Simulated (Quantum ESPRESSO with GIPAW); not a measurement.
# 19F and 75As NMR of AsF3, calculated

Aim: the magnetic shielding of every site in AsF3.

Program: Quantum ESPRESSO with GIPAW 8.0dev (patched build). Level of theory: DFT, PBEsol, plane-wave PAW (pslibrary 1.0.0 recipes), scalar-relativistic, GIPAW; a patched development version of the program. Results are calculated unless marked as measured.

### 1. Starting point

The structure is orthorhombic, space group Pna2_1 (No. 33). The conventional cell has a = 6.763 Å, b = 5.068 Å, c = 7.151 Å, α = 90.00°, β = 90.00°, γ = 90.00°. Nearest to As lie 3 F at 1.77 to 1.78 Å. Nearest to F lie 1 As at 1.77 Å. F has 1 As at 1.77 Å nearest. Nearest to F lie 1 As at 1.78 Å. Farther neighbours and most contacts between anions are not listed.

The cell is a computed entry of the Materials Project; it need not be the form that is stable at ambient conditions.

This structure had its atoms relaxed beforehand (DFT, PBEsol, plane-wave PAW (pslibrary 1.0.0 recipes), Quantum ESPRESSO with GIPAW), starting from the database entry, since shieldings follow bond lengths closely.

### 2. Self-consistent run

GIPAW is a response on top of the ground state, so the wavefunctions come first. Their errors pass straight into the induced current, hence the tight threshold. No empty states are asked for: the response is solved without them. The mesh has a spacing of 0.47 Å⁻¹ at most. The PAW files were made with ld1.x from the pslibrary 1.0.0 recipes, with GIPAW reconstruction switched on (the recipe of F slightly mended, as the packaged one fails to give a sound file).

run_scf.py reads:

```python
from ase import Atoms
from ase.calculators.espresso import Espresso, EspressoProfile

atoms = Atoms(
    ['As', 'As', 'As', 'As', 'F', 'F', 'F', 'F', 'F', 'F', 'F', 'F', 'F', 'F', 'F', 'F'],
    cell=[
        [6.76293413, 0.00000000, 0.00000000],
        [0.00000000, 5.06847827, 0.00000000],
        [0.00000000, 0.00000000, 7.15071229],
    ],
    scaled_positions=[
        [0.28993361, 0.96174306, 0.25558782],
        [0.71006639, 0.03825694, 0.75558782],
        [0.78993361, 0.53825694, 0.25558782],
        [0.21006639, 0.46174306, 0.75558782],
        [0.18994940, 0.63327547, 0.54022111],
        [0.81005060, 0.36672453, 0.04022111],
        [0.68994940, 0.86672453, 0.54022111],
        [0.31005060, 0.13327547, 0.04022111],
        [0.43906979, 0.60818023, 0.81368397],
        [0.56093021, 0.39181977, 0.31368397],
        [0.93906979, 0.89181977, 0.81368397],
        [0.06093021, 0.10818023, 0.31368397],
        [0.17343968, 0.68807212, 0.14530911],
        [0.82656032, 0.31192788, 0.64530911],
        [0.67343968, 0.81192788, 0.14530911],
        [0.32656032, 0.18807212, 0.64530911],
    ],
    pbc=True,
)
atoms.calc = Espresso(
    profile=EspressoProfile(command='mpirun -np 4 pw.x -nk 4', pseudo_dir='./'),
    pseudopotentials={
        'As': 'As.pbesol-dn-kjpaw_psl.1.0.0-gipaw.UPF',
        'F': 'F.pbesol-n-kjpaw_psl.1.0.0-gipaw.UPF',
    },
    input_data={
        'control': {'calculation': 'scf', 'prefix': 'x', 'outdir': './tmp/'},
        'system': {'ecutwfc': 55, 'ecutrho': 330, 'nbnd': 72},
        'electrons': {'conv_thr': 1.0e-10, 'mixing_beta': 0.7, 'electron_maxstep': 100},
    },
    kpts=(2, 3, 2),
    koffset=(0, 0, 0),
)
print('energy', atoms.get_potential_energy(), 'eV')
```

ASE writes espresso.pwi from it and starts pw.x, whose log goes to espresso.pwo.

Run with:

```console
python run_scf.py
```

The log of the run:

```text
Warning: card &CELL ignored
Warning: card &FCP ignored
Warning: card &RISM ignored

     using ibrav=0 with symmetry is DISCOURAGED, use correct ibrav instead

     bravais-lattice index     =            0
     lattice parameter (alat)  =      12.7801  a.u.
     unit-cell volume          =    1654.0882 (a.u.)^3
     number of atoms/cell      =           16
     number of atomic types    =            2
     number of electrons       =       144.00
     number of Kohn-Sham states=           72
     kinetic-energy cutoff     =      55.0000  Ry
     charge density cutoff     =     330.0000  Ry
     scf convergence threshold =      1.0E-10
     mixing beta               =       0.7000
     number of iterations used =            8  plain     mixing
     Exchange-correlation= SLA-PW-PSX-PSC
                           (   1   4  10   8   0   0   0)
[...]
As               15.00    74.92159     As( 1.00)
     F                 7.00    18.99840     F ( 1.00)

      4 Sym. Ops. (no inversion) found ( 3 have fractional translation)
[...]
number of k points=     8
[...]
Dense  grid:   167497 G-vectors     FFT dimensions: (  80,  60,  80)

     Smooth grid:    91139 G-vectors     FFT dimensions: (  64,  48,  64)

     Check: negative core charge=   -0.000003

     Initial potential from superposition of free atoms

     starting charge     143.9991, renormalised to     144.0000
     Starting wfcs are   84 randomized atomic wfcs

     Self-consistent Calculation

     iteration #  1     ecut=    55.00 Ry     beta= 0.70
     Davidson diagonalization with overlap
     ethr =  1.00E-02,  avg # of iterations =  2.0

     total energy              =   -2119.20727391 Ry
     estimated scf accuracy    <       2.20500773 Ry

     iteration #  2     ecut=    55.00 Ry     beta= 0.70
     Davidson diagonalization with overlap
     ethr =  1.53E-03,  avg # of iterations =  4.0

     total energy              =   -2119.76775931 Ry
     estimated scf accuracy    <       2.83515116 Ry

     iteration #  3     ecut=    55.00 Ry     beta= 0.70
     Davidson diagonalization with overlap
     ethr =  1.53E-03,  avg # of iterations =  3.0

     total energy              =   -2120.28988828 Ry
     estimated scf accuracy    <       0.01378761 Ry

[...]
total energy              =   -2120.30280089 Ry
[...]
iteration # 12     ecut=    55.00 Ry     beta= 0.70
     Davidson diagonalization with overlap
     ethr =  1.13E-12,  avg # of iterations =  3.1

     total energy              =   -2120.30280089 Ry
     estimated scf accuracy    <          1.9E-10 Ry

     iteration # 13     ecut=    55.00 Ry     beta= 0.70
     Davidson diagonalization with overlap
     ethr =  1.35E-13,  avg # of iterations =  2.1

     End of self-consistent calculation
     [one-electron energies left out]

!    total energy              =   -2120.30280089 Ry
     total all-electron energy =    -20466.061364 Ry
     estimated scf accuracy    <          1.6E-11 Ry

     The total energy is the sum of the following terms:
     one-electron contribution =   -1120.73469470 Ry
     hartree contribution      =     633.04335147 Ry
     xc contribution           =    -319.96838364 Ry
     ewald contribution        =    -749.00544618 Ry
     one-center paw contrib.   =    -563.63762784 Ry

     convergence has been achieved in  13 iterations
[...]
JOB DONE.
```

It took 70 s on 4 MPI ranks of Arm Neoverse V1, shared host; peak memory 1.4 GiB; 4.7 min of CPU time.

It converged in 13 cycles to an estimated accuracy of 2e-11 Ry, on 8 irreducible k-points.

### 3. GIPAW: job nmr

A uniform field breaks periodicity, so gipaw.x applies it as a wave of small q and takes the limit. It solves for the first-order states, builds the induced current and gets the field at each nucleus by Biot–Savart; the PAW spheres add what the smooth waves miss near the nuclei. pawproj makes the reconstruction use the PAW data sets' own projectors.

nmr.in reads:

```
&inputgipaw
  job = 'nmr'
  prefix = 'x'
  tmp_dir = './tmp/'
  restart_mode = 'from_scratch'
  verbosity = 'low'
  q_gipaw = 0.01
  spline_ps = .true.
  conv_threshold = 1.0d-11
  use_nmr_macroscopic_shape = .false.
  pawproj(1) = .true.
  pawproj(2) = .true.
/
```

Run with:

```console
mpirun -np 4 gipaw.x -in nmr.in > nmr.out
```

The log of the run:

```text
[banner, memory and clock lines left out]
[a note of our patched build left out]

     Parallelizing q-star over 1 images

     IMPORTANT: XC functional enforced from input :
     Exchange-correlation= PBESOL
                           (   1   4  10   8   0   0   0)
     Any further DFT definition will be discarded
     Please, verify this is what you really want

     Check: negative core charge=   -0.000003
[...]
alpha_pv=     70.1055 eV

     spline_ps is .false., expect some extrapolation errors

     q-space interpolation up to    66.00 Rydberg

     GIPAW job: nmr
     NMR macroscopic correction: no
[...]
Computing the magnetic susceptibility     isolve=0    ethr=  0.1000E-10
     Starting from scratch
     k-point #    1 of     8      pool #  1    cpu time:       1.7
[...]
End of magnetic susceptibility calculation

     f-sum rule (1st term):
           -96.4965          0.0000          0.0000
             0.0000        -96.5098          0.0000
             0.0000          0.0000        -96.4751

     f-sum rule (2nd term):
            -4.4431          0.0000          0.0000
             0.0000         -4.4293          0.0000
             0.0000          0.0000         -4.4477

     f-sum rule (should be  -100.9110):
          -100.9396          0.0000          0.0000
             0.0000       -100.9391          0.0000
             0.0000          0.0000       -100.9229

[... susceptibilities left out ...]
     Contributions to the NMR chemical shifts: -------------------------------

     Macroscopic shape contribution in ppm:                    0.00
             0.0000          0.0000          0.0000
             0.0000          0.0000          0.0000
             0.0000          0.0000          0.0000

     Core contribution in ppm:

     Atom  1  As  pos: (  0.289934  0.720778  0.270243)  core sigma:        2539.84
     Atom  2  As  pos: (  0.710066  0.028672  0.798912)  core sigma:        2539.84
     Atom  3  As  pos: (  0.789934  0.403396  0.270243)  core sigma:        2539.84
     Atom  4  As  pos: (  0.210066  0.346053  0.798912)  core sigma:        2539.84
     Atom  5  F   pos: (  0.189949  0.474608  0.571197)  core sigma:         305.83
     Atom  6  F   pos: (  0.810051  0.274842  0.042527)  core sigma:         305.83
     Atom  7  F   pos: (  0.689949  0.649566  0.571197)  core sigma:         305.83
     Atom  8  F   pos: (  0.310051  0.099883  0.042527)  core sigma:         305.83
     Atom  9  F   pos: (  0.439070  0.455800  0.860340)  core sigma:         305.83
     Atom 10  F   pos: (  0.560930  0.293649  0.331670)  core sigma:         305.83
     Atom 11  F   pos: (  0.939070  0.668374  0.860340)  core sigma:         305.83
     Atom 12  F   pos: (  0.060930  0.081076  0.331670)  core sigma:         305.83
     Atom 13  F   pos: (  0.173440  0.515675  0.153641)  core sigma:         305.83
     Atom 14  F   pos: (  0.826560  0.233774  0.682310)  core sigma:         305.83
     Atom 15  F   pos: (  0.673440  0.608499  0.153641)  core sigma:         305.83
     Atom 16  F   pos: (  0.326560  0.140951  0.682310)  core sigma:         305.83

     Bare contribution in ppm:

     Atom  1  As  pos: (  0.289934  0.720778  0.270243)  bare sigma:          15.74
[...]
Atom  2  As  pos: (  0.710066  0.028672  0.798912)  bare sigma:          15.74
[...]
Atom  3  As  pos: (  0.789934  0.403396  0.270243)  bare sigma:          15.74
[...]
Atom  4  As  pos: (  0.210066  0.346053  0.798912)  bare sigma:          15.74
[...]
Atom  5  F   pos: (  0.189949  0.474608  0.571197)  bare sigma:          62.31
[...]
Atom  6  F   pos: (  0.810051  0.274842  0.042527)  bare sigma:          62.31
[...]
Atom  7  F   pos: (  0.689949  0.649566  0.571197)  bare sigma:          62.31
[...]
Atom  8  F   pos: (  0.310051  0.099883  0.042527)  bare sigma:          62.31
[...]
Atom  9  F   pos: (  0.439070  0.455800  0.860340)  bare sigma:          62.03
[...]
Atom 10  F   pos: (  0.560930  0.293649  0.331670)  bare sigma:          62.03
[...]
Atom 11  F   pos: (  0.939070  0.668374  0.860340)  bare sigma:          62.03
[...]
Atom 12  F   pos: (  0.060930  0.081076  0.331670)  bare sigma:          62.03
[...]
Atom 13  F   pos: (  0.173440  0.515675  0.153641)  bare sigma:          61.32
[...]
Atom 14  F   pos: (  0.826560  0.233774  0.682310)  bare sigma:          61.32
[...]
Atom 15  F   pos: (  0.673440  0.608499  0.153641)  bare sigma:          61.32
[...]
Atom 16  F   pos: (  0.326560  0.140951  0.682310)  bare sigma:          61.32
[...]
Diamagnetic contribution in ppm:

     Atom  1  As  pos: (  0.289934  0.720778  0.270243)  dia sigma:         306.60
[...]
Atom  2  As  pos: (  0.710066  0.028672  0.798912)  dia sigma:         306.60
[...]
Atom  3  As  pos: (  0.789934  0.403396  0.270243)  dia sigma:         306.60
[...]
Atom  1  As  pos: (  0.289934  0.720778  0.270243)  para_oo sigma:         -11.95
[...]
Atom  2  As  pos: (  0.710066  0.028672  0.798912)  para_oo sigma:         -11.95
[...]
Atom  3  As  pos: (  0.789934  0.403396  0.270243)  para_oo sigma:         -11.95
[...]
Atom  4  As  pos: (  0.210066  0.346053  0.798912)  para_oo sigma:         -11.95
[...]
Atom  5  F   pos: (  0.189949  0.474608  0.571197)  para_oo sigma:           0.05
[...]
Atom  6  F   pos: (  0.810051  0.274842  0.042527)  para_oo sigma:           0.05
[...]
Atom  7  F   pos: (  0.689949  0.649566  0.571197)  para_oo sigma:           0.05
[...]
Atom  8  F   pos: (  0.310051  0.099883  0.042527)  para_oo sigma:           0.05
[...]
Atom  9  F   pos: (  0.439070  0.455800  0.860340)  para_oo sigma:           0.04
[...]
Atom 10  F   pos: (  0.560930  0.293649  0.331670)  para_oo sigma:           0.04
[...]
Atom 11  F   pos: (  0.939070  0.668374  0.860340)  para_oo sigma:           0.04
[...]
Atom 12  F   pos: (  0.060930  0.081076  0.331670)  para_oo sigma:           0.04
[...]
Atom 13  F   pos: (  0.173440  0.515675  0.153641)  para_oo sigma:           0.10
[...]
Atom 14  F   pos: (  0.826560  0.233774  0.682310)  para_oo sigma:           0.10
[...]
Atom 15  F   pos: (  0.673440  0.608499  0.153641)  para_oo sigma:           0.10
[...]
Atom 16  F   pos: (  0.326560  0.140951  0.682310)  para_oo sigma:           0.10
[...]
Paramagnetic US L_R Q_R contribution in ppm:

     Atom  1  As  pos: (  0.289934  0.720778  0.270243)  para_lq sigma:       -1034.23
[...]
Atom  2  As  pos: (  0.710066  0.028672  0.798912)  para_lq sigma:       -1034.23
[...]
Atom  3  As  pos: (  0.789934  0.403396  0.270243)  para_lq sigma:       -1034.23
[...]
Atom  4  As  pos: (  0.210066  0.346053  0.798912)  para_lq sigma:       -1034.23
[...]
Atom  5  F   pos: (  0.189949  0.474608  0.571197)  para_lq sigma:        -327.68
[...]
Atom  6  F   pos: (  0.810051  0.274842  0.042527)  para_lq sigma:        -327.68
[...]
Atom  7  F   pos: (  0.689949  0.649566  0.571197)  para_lq sigma:        -327.68
[...]
Atom  8  F   pos: (  0.310051  0.099883  0.042527)  para_lq sigma:        -327.68
[...]
Atom  9  F   pos: (  0.439070  0.455800  0.860340)  para_lq sigma:        -327.69
[...]
Atom 10  F   pos: (  0.560930  0.293649  0.331670)  para_lq sigma:        -327.69
[...]
Atom 11  F   pos: (  0.939070  0.668374  0.860340)  para_lq sigma:        -327.69
[...]
Atom 12  F   pos: (  0.060930  0.081076  0.331670)  para_lq sigma:        -327.69
[...]
Atom 13  F   pos: (  0.173440  0.515675  0.153641)  para_lq sigma:        -328.37
[...]
Atom 14  F   pos: (  0.826560  0.233774  0.682310)  para_lq sigma:        -328.37
[...]
Atom 15  F   pos: (  0.673440  0.608499  0.153641)  para_lq sigma:        -328.37
[...]
Atom 16  F   pos: (  0.326560  0.140951  0.682310)  para_lq sigma:        -328.37
[...]
Total NMR chemical shifts in ppm: ---------------------------------------
     (adopting the Simpson convention for anisotropy and asymmetry)-----------

     Atom  1  As  pos: (  0.289934  0.720778  0.270243)  Total sigma:         943.10
          1053.3152        -45.3092        213.2724
           -42.1691        808.9582        -22.9800
           206.0300        -25.3010        967.0289

     As      1    anisotropy:    430.29    eta:    0.0666
[...]
Atom  2  As  pos: (  0.710066  0.028672  0.798912)  Total sigma:         943.10
[... its tensor is left out ...]
     Atom  3  As  pos: (  0.789934  0.403396  0.270243)  Total sigma:         943.10
[... its tensor is left out ...]
     Atom  4  As  pos: (  0.210066  0.346053  0.798912)  Total sigma:         943.10
[... its tensor is left out ...]
     Atom  5  F   pos: (  0.189949  0.474608  0.571197)  Total sigma:         137.05
            16.0631         27.8923        -12.9305
            25.8019        140.7412        -78.6798
            -7.1058        -82.4634        254.3501

     F       5    anisotropy:    241.04    eta:    0.5774
[...]
Atom  6  F   pos: (  0.810051  0.274842  0.042527)  Total sigma:         137.05
[... its tensor is left out ...]
     Atom  7  F   pos: (  0.689949  0.649566  0.571197)  Total sigma:         137.05
[... its tensor is left out ...]
     Atom  8  F   pos: (  0.310051  0.099883  0.042527)  Total sigma:         137.05
[... its tensor is left out ...]
     Atom  9  F   pos: (  0.439070  0.455800  0.860340)  Total sigma:         135.59
           255.2497         76.1945         35.5372
            76.2434        128.2666         -8.9329
            31.5130         -9.7285         23.2601

     F       9    anisotropy:    236.95    eta:    0.5371
[...]
Atom 10  F   pos: (  0.560930  0.293649  0.331670)  Total sigma:         135.59
[... its tensor is left out ...]
     Atom 11  F   pos: (  0.939070  0.668374  0.860340)  Total sigma:         135.59
[... its tensor is left out ...]
     Atom 12  F   pos: (  0.060930  0.081076  0.331670)  Total sigma:         135.59
[... its tensor is left out ...]
     Atom 13  F   pos: (  0.173440  0.515675  0.153641)  Total sigma:         131.89
           127.4444        101.5397         29.0691
            96.4850        140.3097         84.4548
            29.5277         87.0168        127.9068

     F      13    anisotropy:    221.81    eta:    0.5520
[...]
Atom 14  F   pos: (  0.826560  0.233774  0.682310)  Total sigma:         131.89
[... its tensor is left out ...]
     Atom 15  F   pos: (  0.673440  0.608499  0.153641)  Total sigma:         131.89
[... its tensor is left out ...]
     Atom 16  F   pos: (  0.326560  0.140951  0.682310)  Total sigma:         131.89
[... its tensor is left out ...]
```

Run time: 17 min. Hardware: 4 MPI ranks; peak memory 0.84 GiB; 69 min of CPU time.

The f-sum rule is met to 0.029 of 100.9 (0.03 %). Converged shieldings require that this miss be small, but a small miss does not prove them.

From the symmetric part of each tensor, with principal values σ11 ≤ σ22 ≤ σ33: σ_iso is their mean, the span is σ33 − σ11 and the skew 3(σ_iso − σ22)/span. (gipaw.x prints an anisotropy in another convention.)

```csv
site,atom no.,atoms in cell,σ_iso (ppm),span (ppm),skew
As,1,4,943,440,0.91
F(1),5,4,137.1,287.4,0.35
F(2),9,4,135.6,279.4,0.39
F(3),13,4,131.9,262.6,0.38
```

The macroscopic shape term is switched off. For a spherical sample the valence susceptibility of this run would add about 6 ppm to every site, a rough estimate, since the susceptibility converges slowly and lacks part of the PAW terms. Differences within the crystal don't depend on it, but shieldings of different compounds can't be compared to better than a few ppm without it.

In this run the largest span is that of As (site symmetry 1), with principal values 790, 809 and 1230 ppm.

75As also has a quadrupolar coupling here. It is not given: on PAW files the efg job of this gipaw.x leaves out the augmentation charge of neighbouring atoms and can miss by tens of per cent.

### 4. From shieldings to shifts

Covalently bonded atoms count as neighbours within 1.18 times the sum of their radii. Otherwise a cation's neighbours lie within 1.2 times its shortest bond (1.3 for large cations, each anion's radius taken off where they differ), and an anion's are the cations that count it.

```csv
site,atom no.,atoms in cell,surroundings,bonds (Å),σ_iso (ppm)
As,1,4,AsF3,1.77 to 1.78,943
F(1),5,4,bound to As,1.774,137.1
F(2),9,4,bound to As,1.767,135.6
F(3),13,4,bound to As,1.779,131.9
```

The 3 F sites spread over 5.2 ppm in shielding, from F(3) (least shielded) to F(1).

Simulated spectrum: 19F MAS at 25 kHz, 7.05 T (282.5 MHz), lines broadened by 2 ppm; the axis counts ppm from the isotropic position of F(1), as −Δσ; rigid lattice, with dipolar and J couplings left out. Lines over 1.5 % of the strongest (ppm: area): 182.1: 0.03, 178.4: 0.04, 177.0: 0.04, 93.6: 0.27, 89.9: 0.30, 88.5: 0.31, 5.2: 1.00, 1.5: 0.94, 0.0: 0.92, -83.3: 0.20, -87.0: 0.21, -88.5: 0.22, -171.8: 0.06, -175.5: 0.07, -177.0: 0.08. Spinning sidebands lie 88.5 ppm apart.

At this broadening the 3 sites give 2 resolved isotropic lines.

### 5. What came out

```
19F shielding without shape term  : 131.9, 135.6, 137.1 ppm
75As shielding without shape term : 943 ppm
```

In words: 19F has 3 sites, in the ratio 1:1:1: F(3) (bound to As) at a shielding of 131.9, F(2) (bound to As) at a shielding of 135.6 and F(1) (bound to As) at a shielding of 137.1 ppm, shape term left out. A shift needs a reference, δ = σ_ref − σ, fixed on measured compounds; for 19F of this kind at this level too few were at hand, or they scattered too widely about a line, so none is given. No sound run at another cutoff or mesh is at hand, so convergence rests on the f-sum rule and on experience with these files. This build of gipaw.x prints that it is not audited and that its numbers are no references by themselves. It also reports spline_ps as false although the input sets it; why was not traced.

[Banner, clock, file and message-heading lines were taken out of the pw.x and gipaw.x logs.]

[Logs are printed without paths, hosts, clocks, repeated set-up lines and the standing remarks that a program may print on its own settings, such as how far it seeks lower states.]

[Hosts, paths, dates, database ids (printed as entryN), source tags and the programs' standing remarks are cut or masked in the printed files.]

[Where no reference line passes its bar on scatter, no shift is given, so a measured shift of this compound may stand uncompared.]
